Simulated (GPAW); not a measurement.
A computed Fe K-edge spectrum of one site in a crystal of B, Fe and W, with its zero at a photon energy of about 7091.2 eV (LDA puts this hole about 16 eV below PBE, itself good to a few eV). Method: GPAW, LDA, excited-electron core hole (neutral cell) in a small cell, dipole transitions, broadening that rises with energy, without spin-orbit coupling.

Energy from the lowest empty level; intensity scaled to a mean of 1 over the first 20 eV:

| E (eV) | intensity |
| --- | --- |
| -2.0 | 0.00 |
| -1.0 | 0.01 |
| 0.0 | 0.18 |
| 1.0 | 0.28 |
| 2.0 | 0.26 |
| 3.0 | 0.31 |
| 4.0 | 0.47 |
| 5.0 | 0.57 |
| 6.0 | 0.39 |
| 7.0 | 0.38 |
| 8.0 | 0.52 |
| 9.0 | 0.63 |
| 10.0 | 0.69 |
| 11.0 | 0.87 |
| 12.0 | 1.13 |
| 13.0 | 1.26 |
| 14.0 | 1.47 |
| 15.0 | 1.82 |
| 16.0 | 2.08 |
| 17.0 | 2.13 |
| 18.0 | 1.99 |
| 19.0 | 1.79 |
| 20.0 | 1.61 |
| 21.0 | 1.49 |
| 22.0 | 1.42 |
| 23.0 | 1.37 |
| 24.0 | 1.35 |
| 25.0 | 1.37 |
| 26.0 | 1.37 |
| 27.0 | 1.35 |
| 28.0 | 1.30 |
| 29.0 | 1.26 |
| 30.0 | 1.25 |
| 31.0 | 1.27 |
| 32.0 | 1.30 |

Q: Which coordination does this site have?

A K edge sees empty p states. The weak features of the first eV are p character mixed into the empty d bands; the main 4p edge lies above them. It is atom 3 of FeB2W2 (Immm), with 4 B at 2.07 Å (distorted square planar, site symmetry mmm). Its main maxima below 30 eV lie at 4.8 eV (0.58) and 16.7 eV (2.14), with a pre-edge feature at 4.8 eV. A near-edge spectrum doesn't fix the structure by itself; it is matched against candidates. The hole lies in one spin channel, while the script sums the empty states of both and takes the lower zero; where the two channels are split, this blurs and shifts the curve. Quadrupole 1s→3d transitions, which feed the pre-edge, are not in the dipole spectrum. The starting moments shrank to 0.00 μB or less, so this is hardly a magnetic state. The holes are only 6.3 Å apart, so the shape is probably not converged with cell size; no larger cell was run here. The mesh is coarse (0.37 Å⁻¹ between points), so small maxima may be mesh ripples. The structure is a computed Materials Project entry and may be a hypothetical form.

What the underlying runs cost (GPAW, LDA, spin-polarised, FeB2W2, cutoff 430 eV), all on 4 MPI ranks of Arm Neoverse V1, shared host:

| run | atoms | k-mesh | spectrum's k-mesh | empty bands | core hole | wall time |
| --- | --- | --- | --- | --- | --- | --- |
| SCF | 5 | 9×9×9 | – | – | – | 2.1 min |
| core-level spectrum | 25 | 3×3×3 | 3×3×3 | 229 | XCH | 15 min |

[Hosts, paths, dates, database ids (printed as entryN), source tags and the programs' standing remarks are cut or masked in the printed files.]

[Lists of maxima count a maximum above −3 eV only where it reaches 4 % of the highest in the window and stands out from its surroundings by 2 % of it (1.5 % where it reaches 55 %); shoulders and weaker maxima are passed over, and of the rest the first, up to two pre-edge ones and the few strongest are named.]
